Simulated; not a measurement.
# InP (F-43m) under biaxial strain in the (111) plane

Wanted: the shifts of the zone-centre modes of InP (F-43m) with strain.

Main program and level: unnamed code; DFT PBE, scalar-relativistic, plane waves, PAW; PAW set soft_1.

The database entry behind the starting cell differs from later determinations by our own check (0.1 to 0.3 % short, probably kX units), so it need not match the best structure at ambient conditions.

**1. The structure**

It takes space group F-43m (No. 216, cubic). The conventional cell has a = 5.861 Å, b = 5.861 Å, c = 5.861 Å, α = 90.00°, β = 90.00°, γ = 90.00°. P has 4 In at 2.54 Å nearest. Nearest to In lie 4 P at 2.54 Å. Farther neighbours are not listed.

As a file:

```cif
data_structure
_symmetry_space_group_name_H-M 'P 1'
_symmetry_Int_Tables_number 1
_cell_length_a 4.1444
_cell_length_b 4.1444
_cell_length_c 4.1444
_cell_angle_alpha 60.000
_cell_angle_beta 60.000
_cell_angle_gamma 60.000
_cell_volume 50.33
loop_
_atom_site_label
_atom_site_type_symbol
_atom_site_fract_x
_atom_site_fract_y
_atom_site_fract_z
_atom_site_occupancy
P1 P 0.75000 0.75000 0.75000 1
In2 In 0.00000 0.00000 0.00000 1
```

**2. Bringing the structure to rest**

Harmonic phonons are second derivatives at a point where the forces vanish, and they are wanted at zero stress, so atoms and cell are relaxed first.

The input, input.yaml:

```yaml
crystal:
  lattice:
    - [0.0, 2.9305, 2.9305]
    - [2.9305, 0.0, 2.9305]
    - [2.9305, 2.9305, 0.0]
  atoms:
    - { symbol: P, position: [0.75, 0.75, 0.75] }
    - { symbol: In, position: [0.0, 0.0, 0.0] }
kpoints:
  mp_grid: { grid: [8, 8, 8] }
hamiltonian:
  xc: pbe
  pseudopotentials: { kind: paw, paw: { folder: soft_1 } }
scf:
  occupations: { method: gaussian, width: 0.02 }
output:
  forces: true
  stress: true
  eigenvalues: true
relax:
  adjacent_minimum: "off"
  f_tol: 0.005
  max_steps: 80
  cell: { stress_tol: 0.05 }
```

Launch:

```
$ dft run input.yaml --threads 4 --pin off --max-ram 10240MiB --backend cpu --events-out ev --progress --plain --runs-dir out
```

Numbers of over 12 decimals in the logs are rounded to 6 here.

Log:

```text
Engine: dft, aarch64-unknown-linux-gnu
Pseudopotentials: kind: paw
Pseudopotential: P, paw, valence charge 5, recommended cutoff 420 eV (normal), soft_1/P.paw
Pseudopotential: In, paw, valence charge 13, recommended cutoff 420 eV (normal), soft_1/In.paw
Functional definition: PBE
  parameter kappa = 0.804
  parameter beta = 0.066725
  exchange = pbe_x(kappa = kappa, mu = beta*pi^2/3)
  correlation = pbe_c(beta = beta)
Crystal: 2 atoms, lattice volume = 50.333 Å³
Basis set: ecut = 420 eV, 941 PW (Γ), exchange–correlation on 60×60×60 points (8 copies of the dense FFT grid, shifted against one another)
Bands: 13, of which v1, the nominal top of the filled ones, is band 9 counted from 1 (8 counted from 0)
Symmetry: 24 space group operations
Space group: F-43m (ITA 216), of the structure as read, at distance tolerance 3.7e-5 Å
k-points: 29 of 512 (time reversal used)
Non-local potential: P, projectors of the file, l = 0: 2, l = 1: 2, l = 2: 1
Non-local potential: In, projectors of the file, l = 0: 2, l = 1: 2, l = 2: 2, l = 3: 1
PAW form: soft (Blöchl's): semilocal exchange-correlation on the pseudo side does not see the compensation charge
PAW one-centre angular grid: P, 110 points (default); XC on 64 Gauss nodes
PAW one-centre angular grid: In, 590 points (default); XC on 64 Gauss nodes
Initial density: superposition of atomic densities (chi_scale 0.1, normalization cell, long waves kept (reshape's long-wave potential 0.00 eV rms))
Initial wavefunctions: pseudopotential atomic-orbital guess
Functional: x = pbe(κ = 0.804, μ = 0.219515), c = pbe(β = 0.066725)
SCF iter   1: F=—  HF=-6354.275951 eV  |F-HF|=—  |Δ(HF+E_count)|=         —  Δρ=3.48e-2  dr2=8.78e-1  ethr=3.10e-3  ⟨swp⟩=6.6  Hψ=2636  notcnv=0
preconditioner: auto → none  [insulator: Δε(μ)=0.994 eV  Ē_g=14.497 eV  σ=0.020 eV  W_gap=1.00  n_scr=14 (ndim 8)  ℏωp=22.2 eV  f_vac=0.000  D(μ)=0.00/eV (n_scr^D=0)  ε∞_Penn≈3.3]
SCF iter   2: F=—  HF=-6354.057166 eV  |F-HF|=—  |Δ(HF+E_count)|=   2.19e-1  Δρ=1.59e-2  dr2=8.99e-2  ethr=3.10e-3  ⟨swp⟩=3.2  Hψ=913  notcnv=0
SCF iter   3: F=—  HF=-6354.048763 eV  |F-HF|=—  |Δ(HF+E_count)|=   8.40e-3  Δρ=6.30e-3  dr2=1.45e-2  ethr=4.99e-4  ⟨swp⟩=2.6  Hψ=659  notcnv=0
SCF iter   4: F=—  HF=-6354.048960 eV  |F-HF|=—  |Δ(HF+E_count)|=   1.97e-4  Δρ=1.05e-3  dr2=3.82e-4  ethr=8.06e-5  ⟨swp⟩=3.7  Hψ=781  notcnv=0
SCF iter   5: F=—  HF=-6354.048873 eV  |F-HF|=—  |Δ(HF+E_count)|=   8.62e-5  Δρ=2.35e-4  dr2=1.28e-5  ethr=2.12e-6  ⟨swp⟩=2.0  Hψ=648  notcnv=0
SCF iter   6: F=—  HF=-6354.048884 eV  |F-HF|=—  |Δ(HF+E_count)|=   1.03e-5  Δρ=2.71e-5  dr2=2.54e-7  ethr=7.13e-8  ⟨swp⟩=3.0  Hψ=653  notcnv=0
SCF iter   7: F=-6354.048884 eV  HF=-6354.048884 eV  |F-HF|=7.69e-10  |Δ(HF+E_count)|=   5.42e-8  Δρ=3.08e-6  dr2=4.53e-9  ethr=5.56e-10  ⟨swp⟩=7.5  Hψ=2026  notcnv=0
SCF 1 converged in 7 iterations: F = -6354.048884 eV  dr2 = 4.53e-9
  greatest PAW one-centre occupation: 0.981 electrons in one spin orbital (limit 2), on the In atom at site 1 (counted from 0), in its partial waves of l = 2
relax step   1: F+E_penalty+E_count = -6354.04888379 eV  Δ(F+E_penalty+E_count) = +0.000e0 eV  max|allowed force component| = 2.776e-16 eV/Å  Δτ_max = 0.0000 Å  P = +3.347 GPa  Ω = 50.333 Å³  (7 SCF iters, dr2 threshold 1.00e-7 eV, accepted)
Crystal: 2 atoms, lattice volume = 53.217 Å³
Basis set: ecut = 420 eV, 1037 PW (Γ), exchange–correlation on 60×60×60 points (8 copies of the dense FFT grid, shifted against one another)
Initial density: handed on by an earlier stage of this run
Initial wavefunctions: those handed on with the density
iter 1 solved again at ethr=3.49e-5 eV; its pass at ethr=3.10e-3 eV (dr2=6.27e-3 eV) is discarded
SCF iter   1: F=—  HF=-6354.075152 eV  |F-HF|=—  |Δ(HF+E_count)|=         —  Δρ=2.43e-3  dr2=6.05e-3  ethr=3.49e-5  ⟨swp⟩=2.0  Hψ=2999  notcnv=0
preconditioner: auto → none  [insulator: Δε(μ)=0.392 eV  Ē_g=14.525 eV  σ=0.020 eV  W_gap=1.00  n_scr=14 (ndim 8)  ℏωp=21.6 eV  f_vac=0.030  D(μ)=0.00/eV (n_scr^D=0)  ε∞_Penn≈3.2]
SCF iter   2: F=—  HF=-6354.073850 eV  |F-HF|=—  |Δ(HF+E_count)|=   1.30e-3  Δρ=9.26e-4  dr2=4.96e-4  ethr=3.36e-5  ⟨swp⟩=2.5  Hψ=630  notcnv=0
SCF iter   3: F=—  HF=-6354.073869 eV  |F-HF|=—  |Δ(HF+E_count)|=   1.86e-5  Δρ=3.89e-4  dr2=8.26e-5  ethr=2.76e-6  ⟨swp⟩=3.0  Hψ=655  notcnv=0
SCF iter   4: F=—  HF=-6354.073908 eV  |F-HF|=—  |Δ(HF+E_count)|=   3.96e-5  Δρ=2.00e-4  dr2=2.21e-5  ethr=4.59e-7  ⟨swp⟩=2.9  Hψ=666  notcnv=0
SCF iter   5: F=—  HF=-6354.073914 eV  |F-HF|=—  |Δ(HF+E_count)|=   6.18e-6  Δρ=4.33e-5  dr2=1.04e-6  ethr=1.23e-7  ⟨swp⟩=3.0  Hψ=665  notcnv=0
SCF iter   6: F=-6354.073915 eV  HF=-6354.073915 eV  |F-HF|=1.12e-8  |Δ(HF+E_count)|=   9.20e-7  Δρ=4.30e-6  dr2=1.35e-8  ethr=1.11e-9  ⟨swp⟩=7.9  Hψ=2109  notcnv=0
SCF 2 converged in 6 iterations: F = -6354.073915 eV  dr2 = 1.35e-8
relax step   2: F+E_penalty+E_count = -6354.07391519 eV  Δ(F+E_penalty+E_count) = -2.503e-2 eV  max|allowed force component| = 9.021e-17 eV/Å  Δτ_max = 0.0000 Å  P = -0.340 GPa  Ω = 53.217 Å³  energy of the carried Pulay correction = -3.133e-4 eV  (6 SCF iters, dr2 threshold 2.00e-7 eV, accepted)
Crystal: 2 atoms, lattice volume = 52.937 Å³
iter 1 solved again at ethr=2.65e-7 eV; its pass at ethr=3.10e-3 eV (dr2=4.77e-5 eV) is discarded
SCF iter   1: F=—  HF=-6354.074282 eV  |F-HF|=—  |Δ(HF+E_count)|=         —  Δρ=2.21e-4  dr2=4.90e-5  ethr=2.65e-7  ⟨swp⟩=2.8  Hψ=2809  notcnv=0
preconditioner: auto → none  [insulator: Δε(μ)=0.440 eV  Ē_g=14.529 eV  σ=0.020 eV  W_gap=1.00  n_scr=14 (ndim 8)  ℏωp=21.7 eV  f_vac=0.019  D(μ)=0.00/eV (n_scr^D=0)  ε∞_Penn≈3.2]
SCF iter   2: F=—  HF=-6354.074269 eV  |F-HF|=—  |Δ(HF+E_count)|=   1.26e-5  Δρ=8.45e-5  dr2=4.01e-6  ethr=2.65e-7  ⟨swp⟩=2.0  Hψ=486  notcnv=0
SCF iter   3: F=—  HF=-6354.074269 eV  |F-HF|=—  |Δ(HF+E_count)|=   4.27e-8  Δρ=3.51e-5  dr2=6.46e-7  ethr=2.23e-8  ⟨swp⟩=3.0  Hψ=644  notcnv=0
SCF iter   4: F=-6354.074270 eV  HF=-6354.074270 eV  |F-HF|=1.01e-8  |Δ(HF+E_count)|=   2.70e-7  Δρ=1.81e-5  dr2=1.74e-7  ethr=1.11e-9  ⟨swp⟩=6.1  Hψ=1905  notcnv=0
SCF 3 converged in 4 iterations: F = -6354.074270 eV  dr2 = 1.74e-7
relax step   3: F+E_penalty+E_count = -6354.07426960 eV  Δ(F+E_penalty+E_count) = -3.544e-4 eV  max|allowed force component| = 1.087e-16 eV/Å  Δτ_max = 0.0000 Å  P = -0.030 GPa  Ω = 52.937 Å³  energy of the carried Pulay correction = -2.837e-4 eV  (4 SCF iters, dr2 threshold 2.00e-7 eV, accepted)
Initial wavefunctions: pseudopotential atomic-orbital guess (no wavefunctions were taken with the density)
iter 1 solved again at ethr=9.75e-7 eV; its pass at ethr=3.10e-3 eV (dr2=1.75e-4 eV) is discarded
SCF iter   1: F=—  HF=-6354.074318 eV  |F-HF|=—  |Δ(HF+E_count)|=         —  Δρ=1.42e-4  dr2=5.97e-7  ethr=9.75e-7  ⟨swp⟩=3.5  Hψ=3805  notcnv=0
eigensolver tolerance schedule: the retry pair's looser diagonalisation over-reported the residual by 292.92 of it (diagonalisation noise at 0.10 of the residual, at the tolerance the schedule requests for it); recorded, not acted on — ethr = c·dr2/N_el stays at c = 1.0e-1
preconditioner: auto → none  [insulator: Δε(μ)=0.438 eV  Ē_g=14.530 eV  σ=0.020 eV  W_gap=1.00  n_scr=14 (ndim 8)  ℏωp=21.7 eV  f_vac=0.020  D(μ)=0.00/eV (n_scr^D=0)  ε∞_Penn≈3.2]
SCF iter   2: F=—  HF=-6354.074504 eV  |F-HF|=—  |Δ(HF+E_count)|=   1.86e-4  Δρ=7.10e-5  dr2=1.47e-7  ethr=3.32e-9  ⟨swp⟩=2.6  Hψ=657  notcnv=0
SCF iter   3: F=—  HF=-6354.074568 eV  |F-HF|=—  |Δ(HF+E_count)|=   6.35e-5  Δρ=9.93e-6  dr2=2.34e-8  ethr=8.14e-10  ⟨swp⟩=2.6  Hψ=582  notcnv=0
SCF iter   4: F=—  HF=-6354.074569 eV  |F-HF|=—  |Δ(HF+E_count)|=   9.06e-7  Δρ=2.40e-6  dr2=6.64e-10  ethr=1.30e-10  ⟨swp⟩=2.0  Hψ=638  notcnv=0
SCF iter   5: F=—  HF=-6354.074569 eV  |F-HF|=—  |Δ(HF+E_count)|=   5.42e-8  Δρ=3.13e-7  dr2=2.02e-11  ethr=3.69e-12  ⟨swp⟩=2.6  Hψ=554  notcnv=0
SCF iter   6: F=-6354.074569 eV  HF=-6354.074569 eV  |F-HF|=2.00e-11  |Δ(HF+E_count)|=  2.17e-10  Δρ=6.17e-8  dr2=8.55e-13  ethr=1.00e-12  ⟨swp⟩=7.0  Hψ=1937  notcnv=0
SCF 4 converged in 6 iterations: F = -6354.074569 eV  dr2 = 8.55e-13
relax step   4: F+E_penalty+E_count = -6354.07456885 eV  Δ(F+E_penalty+E_count) = -2.992e-4 eV  max|allowed force component| = 7.980e-17 eV/Å  Δτ_max = 0.0000 Å  P = -0.029 GPa  Ω = 52.937 Å³  stress off target by 2.94e-2 GPa  SCF on the basis re-selected at this cell (its energy is not comparable with the rows above)  (6 SCF iters)
basis re-selected at this cell: Δ(F+E_penalty+E_count) = -2.992e-4 eV, ΔP = +0.001 GPa vs the last step (what re-selecting the basis moved, of the pressure what is left beyond the Pulay correction that the steps carried, after the strain that the cell walked since its last selection, with what the two solves' SCF thresholds leave and, on support functions, any second-order correction that the steps lacked; it is no m [...]
SCF converged after 6 iterations
Free energy (F): -6354.074569 eV
Harris-Foulkes:  -6354.074569 eV  (|F-HF|=2.00e-11)
Internal energy: -6354.074569 eV  (E = F + TS)
E sigma→0 (E₀):  -6354.074569 eV
Fermi energy:    6.625784 eV
--- Per-component energies (eV) ---
  E_band       = -60.661920
  E_kinetic    = 286.147806
  E_local      = -1361.332291  (includes V_loc(G=0)·N_el)
  E_nonlocal   = 359.524461
  E_hartree    = 545.126983
  E_xc         = -214.821109
  E_vxc        = -149.115775  (∫ρ·V_xc dr)
  E_paw        = -4768.362476  (= ΣΔE_a)
  E_vpaw       = -286.140236  (= ΣTr[D̂ρ^β])
  E_aug_tail   = 0.000141  (compensation charges beyond the density's cutoff)
  E_ewald      = -1200.358084
  E_smearing   = -0.000000  (= −TS)
  E_closure    = 0.000000  (closes the sum)
  Σ components = -6354.074569   (vs F -6354.074569, Δ=0.00e0)
--- Forces (eV/Å), atoms counted from 1 ---
  atom   1  P      0.00000000    -0.00000000    -0.00000000
  atom   2  In     0.00000000     0.00000000     0.00000000
  max |Σ_I F_I| component: 1.09e-16 eV/Å
--- Stress (GPa, compression-positive) ---
       -0.029426       0.000000       0.000000
        0.000000      -0.029426       0.000000
        0.000000       0.000000      -0.029426
  P = ⅓ Tr σ = -0.0294 GPa (-0.294 kbar)
--- Band table (eV; the first three rows and the last of 29) ---
  k-point 0: bands = [... 5 lower, -4.7773, 6.4061, 6.4061, 6.4061, 6.8445, 10.4920, 10.4920, 10.4920]
  k-point 1: bands = [... 5 lower, -4.6129, 4.8554, 6.2356, 6.2356, 7.8624, 10.6054, 10.7516, 10.7516]
  k-point 2: bands = [... 5 lower, -4.1550, 3.0589, 5.8922, 5.8922, 8.0567, 11.1591, 11.1591, 11.5835]
  k-point 28: bands = [... 5 lower, -2.5541, 1.0086, 3.6598, 3.7152, 10.5792, 10.6910, 11.8468, 12.6113]
--- Relaxed structure (3 steps of the walk, 3 accepted, 1 SCFs on fresh bases) ---
  F+E_penalty+E_count = -6354.07456885 eV   max|allowed force component| = 7.980e-17 eV/Å   (the final SCF, on the basis selected at the relaxed cell)
  cell:  # Å, volume = 52.9369 Å³
    - [0, 2.980182, 2.980182]
    - [2.980182, 0, 2.980182]
    - [2.980182, 2.980182, 0]
  atoms:
    - { symbol: P, position: [0.750000, 0.750000, 0.750000] }
    - { symbol: In, position: [0, 0, 0] }
```

Elapsed: 2.7 s, on 4 threads of Arm Neoverse V1, shared host; peak memory 0.34 GiB.

The steps of the relaxation:

```csv
step,energy less that of the first step (eV),largest force component (eV/Å),pressure (GPa),volume (Å³)
1,0.0000,0.0000,3.35,50.33
2,-0.0250,0.0000,-0.34,53.22
3,-0.0254,0.0000,-0.03,52.94
4*,-0.0257,0.0000,-0.03,52.94
```

Relaxation steps marked * repeat the geometry before them on a plane-wave basis chosen anew for their cell, so energy and pressure can jump there.

Forces are held to the 24 operations that the run works with; a distortion that breaks them can't arise in this run.

```csv
"conventional cell, symmetrised",before,after,change
a (Å),5.861,5.960,+1.7 %
b (Å),5.861,5.960,+1.7 %
c (Å),5.861,5.960,+1.7 %
volume (Å³/atom),25.17,26.47,+5.2 %
```

Final coordinates:

```xyz
2
Lattice="0.0000 2.9802 2.9802 2.9802 0.0000 2.9802 2.9802 2.9802 0.0000" Properties=species:S:1:pos:R:3 pbc="T T T"
P     4.4703    4.4703    4.4703
In    0.0000    0.0000    0.0000
```

Numbers from this step:

| Item | Value |
| --- | --- |
| pressure | -0.02943 GPa |
| gap on the k-mesh | 0.4384 eV |
| volume per atom | 26.47 Å³ |

In this step the volume went from 25.17 to 26.47 Å³/atom.

**3. Bringing the structure to rest**

The relaxation is repeated from its end, on the mesh and smearing that suit the cell and gap now reached.

input.yaml, the sections that differ from step 2:

```yaml
crystal:
  lattice:
    - [0.0, 2.9801820651, 2.9801820651]
    - [2.9801820651, 0.0, 2.9801820651]
    - [2.9801820651, 2.9801820651, 0.0]
  atoms:
    - { symbol: P, position: [0.75, 0.75, 0.75] }
    - { symbol: In, position: [0.0, 0.0, 0.0] }
kpoints:
  mp_grid: { grid: [10, 10, 10] }
output:
  forces: true
  stress: true
  eigenvalues: true
  write_density: true
  write_potential: true
  elf: true
  volumetric_format: npy
# hamiltonian, scf, relax: as in step 2
```

Log:

```text
[...]
Crystal: 2 atoms, lattice volume = 52.937 Å³
Basis set: ecut = 420 eV, 1037 PW (Γ), exchange–correlation on 60×60×60 points (8 copies of the dense FFT grid, shifted against one another)
Bands: 13, of which v1, the nominal top of the filled ones, is band 9 counted from 1 (8 counted from 0)
Symmetry: 24 space group operations
[...]
k-points: 47 of 1000 (time reversal used)
[...]
k-point 46: bands = [... 5 lower, -2.5617, 0.9935, 3.7105, 3.7582, 10.1940, 10.2894, 12.4180, 12.9361]
--- Relaxed structure (1 steps of the walk, 1 accepted, 1 SCFs on fresh bases) ---
[...]
cell:  # Å, volume = 52.9369 Å³
    - [0.0, 2.9801820651, 2.9801820651]
    - [2.9801820651, 0.0, 2.9801820651]
    - [2.9801820651, 2.9801820651, 0.0]
  atoms:
    - { symbol: P, position: [0.75, 0.75, 0.75] }
    - { symbol: In, position: [0.0, 0.0, 0.0] }
[key lines of the parts left out:]
SCF converged after 5 iterations
Free energy (F): -6354.076372 eV
Fermi energy:    6.624723 eV
P = ⅓ Tr σ = -0.0206 GPa (-0.206 kbar)
```

Run time: 2.4 s. Hardware: 4 threads; peak memory 0.36 GiB.

Little changed from the start: no atom moved by 0.005 Å and no cell edge by 0.1 %.

This step gave:

```yaml
pressure: -0.02058 GPa
gap_on_the_k_mesh: 0.4389 eV
```

In this step the volume went from 26.47 to 26.47 Å³/atom.

**4. Tight relaxation**

A first tight relaxation and response on 12×12×12 k points, not shown, drew a warning on the mesh, so the tight relaxation is repeated on 20×20×20 points.

The input, input.yaml:

```yaml
crystal:
  lattice:
    - [0.0, 2.9798598427, 2.9798598427]
    - [2.9798598427, 0.0, 2.9798598427]
    - [2.9798598427, 2.9798598427, 0.0]
  atoms:
    - { symbol: P, position: [0.75, 0.75, 0.75] }
    - { symbol: In, position: [0.0, 0.0, 0.0] }
kpoints:
  mp_grid: { grid: [20, 20, 20] }
hamiltonian:
  xc: pbe
  pseudopotentials: { kind: paw, paw: { folder: soft_1 } }
scf:
  occupations: { method: fixed }
output:
  forces: true
  stress: true
  eigenvalues: true
relax:
  adjacent_minimum: "off"
  f_tol: 0.001
  max_steps: 60
  cell: { stress_tol: 0.01 }
```

Log:

```text
[...]
Crystal: 2 atoms, lattice volume = 52.920 Å³
Basis set: ecut = 420 eV, 1037 PW (Γ), exchange–correlation on 60×60×60 points (8 copies of the dense FFT grid, shifted against one another)
Bands: 13, of which v1, the nominal top of the filled ones, is band 9 counted from 1 (8 counted from 0)
Symmetry: 24 space group operations
[...]
k-points: 256 of 8000 (time reversal used)
[...]
k-point 255: bands = [... 5 lower, -2.5529, 1.0107, 3.6611, 3.7166, 10.5832, 10.6938, 11.8510, 12.6142]
--- Relaxed structure (1 steps of the walk, 1 accepted, 1 SCFs on fresh bases) ---
[...]
cell:  # Å, volume = 52.9197 Å³
    - [0.0, 2.9798598427, 2.9798598427]
    - [2.9798598427, 0.0, 2.9798598427]
    - [2.9798598427, 2.9798598427, 0.0]
  atoms:
    - { symbol: P, position: [0.75, 0.75, 0.75] }
    - { symbol: In, position: [0.0, 0.0, 0.0] }
[key lines of the parts left out:]
SCF converged after 5 iterations
Free energy (F): -6354.076963 eV
Fermi energy:    6.408156 eV
P = ⅓ Tr σ = 0.0068 GPa (0.068 kbar)
```

Run time: 10 s. Hardware: 4 threads; peak memory 0.53 GiB.

Little changed from the start: no atom moved by 0.005 Å and no cell edge by 0.1 %.

Numbers from this step:

* pressure: 0.006788 GPa
* gap on the k-mesh: 0.4409 eV
* volume per atom: 26.46 Å³

The forces vanish by symmetry and the pressure is 0.007 GPa, within the tolerances set. The cell now holds 26.46 Å³/atom.

[end of part 1 of 3]

[Logs are printed without paths, hosts, clocks, repeated set-up lines and the standing remarks that a program may print on its own settings, such as how far it seeks lower states.]

[Hosts, paths, dates, database ids (printed as entryN), source tags and the programs' standing remarks are cut or masked in the printed files.]
